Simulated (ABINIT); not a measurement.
# Quasiparticle gap of SnSe2 (P-3m1) in ABINIT, part 3 of 3

Aim: the G0W0 gap of SnSe2 (P-3m1) on PBE with spin-orbit coupling, step by step.

ABINIT 10.8.3; PBE and many-body steps on it, plane waves. Known limits of the many-body steps: not at the basis limit; screening head approximate; coarse k mesh.

So far. Step 4 (Empty states on the mesh, 3×3×2 mesh, 228 bands): On this mesh the gap is 1.056 eV. The earlier step found 0.774 eV, so this mesh misses an edge. Step 5 (Screening, 3×3×2 mesh, 208 bands, screening to 119.7 eV): Local fields lower ε∞ by 13 %. On a Γ-centred mesh this coarse the value itself is usually too large, while a short band sum pulls it down.

## (6) Self-energy, 3×3×2 mesh, 208 bands, screening to 119.7 eV

The self-energy is evaluated for the states that the input lists, and the levels follow from it, in one-shot runs by the linearised quasiparticle equation.

This step: G0W0 on PBE with spin-orbit coupling, plane waves, norm-conserving pseudopotentials.

The input, run.abi:

```
acell 3*1.0 Angstrom
rprim 
  3.810999999987 0.000000000003 0.000000000000
  -1.905499999996 3.300422813810 0.000000000000
  0.000000000000 0.000000000000 6.136000000000
ntypat 2
znucl 50 34
natom 3
typat 1 2 2
xred 
  0.000000000000 0.000000000000 0.000000000000
  0.333333333333 0.666666666667 0.249000000000
  0.666666666667 0.333333333333 0.751000000000
pp_dirpath "pseudos"
pseudos "Sn.upf, Se.upf"
ecut 48
nspinor 2
ngkpt 3 3 2
nshiftk 1
shiftk 0 0 0
kptopt 1
chksymbreak 0
istwfk *1
occopt 1
irdwfk 1
optdriver 4
nband 208
gwcalctyp 0
ecutsigx 48
symsigma 0
nkptgw 1
kptgw 
  0.0000000000 0.0000000000 0.0000000000
bdgw 
  67 74
ecuteps 4.4
irdscr 1
ppmodel 1
indata_prefix "in"
outdata_prefix "out"
tmpdata_prefix "tmp"
```

The run is started by

```console
$ OMP_NUM_THREADS=1 mpirun -n 8 abinit run.abi > log
```

Numbers of over 12 decimals in the logs are rounded to 6 here.

Log:

```text
.Version 10.8.3 of ABINIT. v10.8.2 released Aug 2026.

 Symmetries : space group P-3 m 1 (#164); Bravais hP (primitive hexag.)
[... echo of the input left out ...]
== DATASET  1 ==================================================================
-   mpi_nproc: 8, omp_nthreads: 1 (-1 if OMP is not activated)

--- !DatasetInfo
iteration_state: {dtset: 1, }
dimensions: {natom: 3, nkpt: 6, mband: 208, nsppol: 1, nspinor: 2, nspden: 1, mpw: 8305, }
cutoff_energies: {ecut:  48.0, pawecutdg:  -1.0, }
electrons: {nelect:   7.00000000E+01, charge:   0.00000000E+00, occopt:   1.00000000E+00, tsmear:   1.00000000E-02, }

 SIGMA: Calculation of the GW corrections

 Based on a program developped by R.W. Godby, V. Olevano, G. Onida, and L. Reining.
 Incorporated in ABINIT by V. Olevano, G.-M. Rignanese, and M. Torrent.
.Using double precision arithmetic ; gwpc =  8

[... cell and pseudopotentials left out ...]
--------------------------------------------------------------------------------

 ==== K-mesh for the wavefunctions ====
 Number of points in the irreducible wedge :     6
[... list of points left out ...]
 Together with 12 symmetry operations and time-reversal symmetry
 yields    18 points in the full Brillouin Zone.

 ==== Q-mesh for screening function ====
 Number of points in the irreducible wedge :     6
[... list of points left out ...]
 Together with 12 symmetry operations and time-reversal symmetry
 yields    18 points in the full Brillouin Zone.

 vcoul_init : cutoff-mode = AUXILIARY_FUNCTION
 q-points for optical limit:   1
     1)      0.000010    0.000020    0.000030
 setmesh: FFT mesh size selected  =    40x   40x   75
          total number of points  =       120000

 Number of electrons calculated from density =   70.0000; Expected =   70.0000
 average of density, n =  0.134403
 r_s =    1.2111
 omega_plasma =   35.3638 [eV]

 === KS Band Gaps ===
  >>>> For spin  1
   Minimum direct gap =   1.0561 [eV], located at k-point      :   0.0000  0.0000  0.0000
   Fundamental gap    =   1.0561 [eV], Top of valence bands at :   0.0000  0.0000  0.0000
                                       Bottom of conduction at :   0.0000  0.0000  0.0000
 SIGMA fundamental parameters:
 PLASMON POLE MODEL  1
 number of plane-waves for SigmaX                 8305
 number of plane-waves for SigmaC and W            245
 number of plane-waves for wavefunctions          8305
 number of bands                                   208
 number of independent spin polarizations            1
 number of spinorial components                      2
 number of k-points in IBZ                           6
 number of q-points in IBZ                           6
 number of symmetry operations                      12
 number of k-points in BZ                           18
 number of q-points in BZ                           18
 number of frequencies for dSigma/dE                 9
 frequency step for dSigma/dE [eV]                0.25
 number of omega for Sigma on real axis              0
 max omega for Sigma on real axis  [eV]           0.00
 zcut for avoiding poles [eV]                     0.10

 EPSILON^-1 parameters (SCR file):
 dimension of the eps^-1 matrix on file            245
 dimension of the eps^-1 matrix used               245
 number of plane-waves for wavefunctions          8305
 number of bands                                   208
 number of q-points in IBZ                           6
 number of frequencies                               2
 number of real frequencies                          1
 number of imag frequencies                          1

 matrix elements of self-energy operator (all in [eV])

 Perturbative Calculation

--- !SelfEnergy_ee
iteration_state: {dtset: 1, }
kpoint     : [   0.000,    0.000,    0.000, ]
spin       : 1
KS_gap     :    1.056
QP_gap     :    1.599
Delta_QP_KS:    0.543
data: !SigmaeeData |
     Band     E0 <VxcDFT>   SigX SigC(E0)      Z dSigC/dE  Sig(E)    E-E0       E
       67   5.383 -14.559 -16.645   2.135   0.793  -0.262 -14.520   0.039   5.422
       68   5.383 -14.559 -16.645   2.135   0.793  -0.262 -14.520   0.039   5.422
       69   5.698 -14.640 -16.657   2.082   0.794  -0.259 -14.588   0.052   5.750
       70   5.698 -14.640 -16.657   2.082   0.794  -0.259 -14.588   0.052   5.750
       71   6.755 -13.863 -10.049  -3.081   0.812  -0.231 -13.268   0.594   7.349
       72   6.755 -13.863 -10.049  -3.081   0.812  -0.231 -13.268   0.594   7.349
       73   8.568 -11.586  -7.142  -3.905   0.817  -0.224 -11.145   0.440   9.009
       74   8.568 -11.586  -7.142  -3.905   0.817  -0.224 -11.145   0.440   9.009

== END DATASET(S) ==============================================================
================================================================================

 -outvars: echo values of variables after computation  --------
           etotal      0.0000000000E+00
            nband         208
             nkpt           6
          spgroup         164
 [... the other variables as echoed above ...]

 Calculation completed.
```

Wall time 27 s (8 MPI ranks of Intel Xeon 6975P-C (Granite Rapids), shared host); peak memory 3.5 GiB; 3.6 min of CPU time.

Numbers from this step:

```
G0W0 gap on the points computed              : 1.599 eV
starting gap on the mesh                     : 1.056 eV
k of the valence top                         : 0, 0, 0
k of the conduction bottom                   : 0, 0, 0
Z at the valence top                         : 0.794
Z at the conduction bottom                   : 0.812
least direct G0W0 gap on the computed points : 1.599 eV
```

The gap on the mesh goes from 1.06 eV to 1.60 eV, a correction of +0.54 eV. The start differs from the 0.77 eV found before because the two sample other k points.

Limits: finite bands, cutoff and mesh; screening head approximate; coarse k mesh. v1 is the top filled band, c1 the lowest empty one. The levels before and after the correction (eV, zero at the valence-band top of each column):

```
           conduction bottom  valence top
Kohn-Sham               1.06         0.00
     G0W0               1.60         0.00
```

```
             level  energy (eV)
Kohn-Sham  Γ v4-v3       -0.315
Kohn-Sham  Γ v2-v1        0.000
Kohn-Sham  Γ c1-c2        1.056
Kohn-Sham  Γ c3-c4        2.870
     G0W0  Γ v4-v3       -0.328
     G0W0  Γ v2-v1        0.000
     G0W0  Γ c1-c2        1.599
     G0W0  Γ c3-c4        3.259
```

## (7) Where the time went

Times are wall times on 8 MPI ranks of Intel Xeon 6975P-C (Granite Rapids), shared host, good to a factor of about two.

| step | time | share | memory (GiB) |
| --- | --- | --- | --- |
| ground state | 5.7 min | 42 % | 1.5 |
| bands along the symmetry lines | 3 min | 22 % | 1.7 |
| empty states on the mesh | 3 min | 22 % | 1.1 |
| screening | 86 s | 11 % | 5.5 |
| self-energy | 27 s | 3 % | 3.5 |

## (8) What came out

| Property | Result |
| --- | --- |
| PBE gap | 0.73 eV, indirect |
| G0W0 gap on the mesh | 1.60 eV |
| G0W0 gap over the zone (rigid shift) | 1.27 eV |
| GW settings | 3×3×2 mesh, 208 bands, screening to 119.7 eV, Godby-Needs plasmon pole |
| known limits | not at the basis limit; screening head approximate; coarse k mesh |

**Reading.** G0W0 moves the gap on the mesh from 1.06 eV to 1.60 eV (+0.54 eV), with Z of 0.79 and 0.81 at the edges. The mesh misses the band edges by 0.33 eV in all; a rigid shift gives 1.27 eV for the zone. Local fields lower the RPA ε∞ on this mesh from 26.96 to 23.58; a Γ-centred mesh this coarse tends to raise both, most where the direct gap is narrow, while a short band sum lowers them. Only 1 of the mesh's irreducible points was corrected, so a valley elsewhere could overtake. The dearest step here is «ground state». Against experiment, by G0W0@PBE: the gap of 1.27 eV lies +0.06 eV from the measured 1.21 ± 0.04 eV (electronic, 77.6 K, 2018); the gap of 1.27 eV lies +0.27 eV from the measured 1 eV (indirect, quoted 2018); the gap of 1.27 eV lies +0.06 eV from the measured 1.207 eV (exciton, 300 K, 2021). An exciton line or allowed optical edge lies below the quasiparticle gap by the binding energy; a forbidden edge can push the onset above it. The calculation has static nuclei and no excitons; a measured gap holds zero-point and thermal motion, which mostly lowers it. Bands and cutoff are finite, so the gap is not at the basis limit. The miss can reach some tenths of an eV and take either sign; the mesh is an error of its own. In the G0W0 run levels were corrected at 1 k point alone, so a gap called «on the mesh» is the least over those, and an edge elsewhere would be missed. A denser mesh or path gives a starting gap of 0.73 eV: the GW mesh misses a band edge, so its gaps are not the fundamental one. The 3×3×2 mesh is coarse for this cell, which bears on the long-range parts of exchange and screening. The long-wavelength limit of the screening leaves out the non-local commutator, which shifts ε∞.

[Paths, hosts, dates, memory and timing lines, banners, echoed tables and standing remarks are left out of the program output.]

[Logs are printed without paths, hosts, clocks, repeated set-up lines and the standing remarks that a program may print on its own settings, such as how far it seeks lower states.]

[Runs of the session that timed out or met a known fault of the program may be left out.]

[Hosts, paths, dates, database ids (printed as entryN), source tags and the programs' standing remarks are cut or masked in the printed files.]

[G0W0 gaps are taken among the corrected bands and points alone; a level outside them can change the order at an edge.]

[Where the unnamed code stands beside ABINIT at settings called matched, ABINIT's density can come from a denser mesh and the files from another edition; pairs whose starting gaps differed by over 0.03 eV were left out, so agreement reads better than it is.]
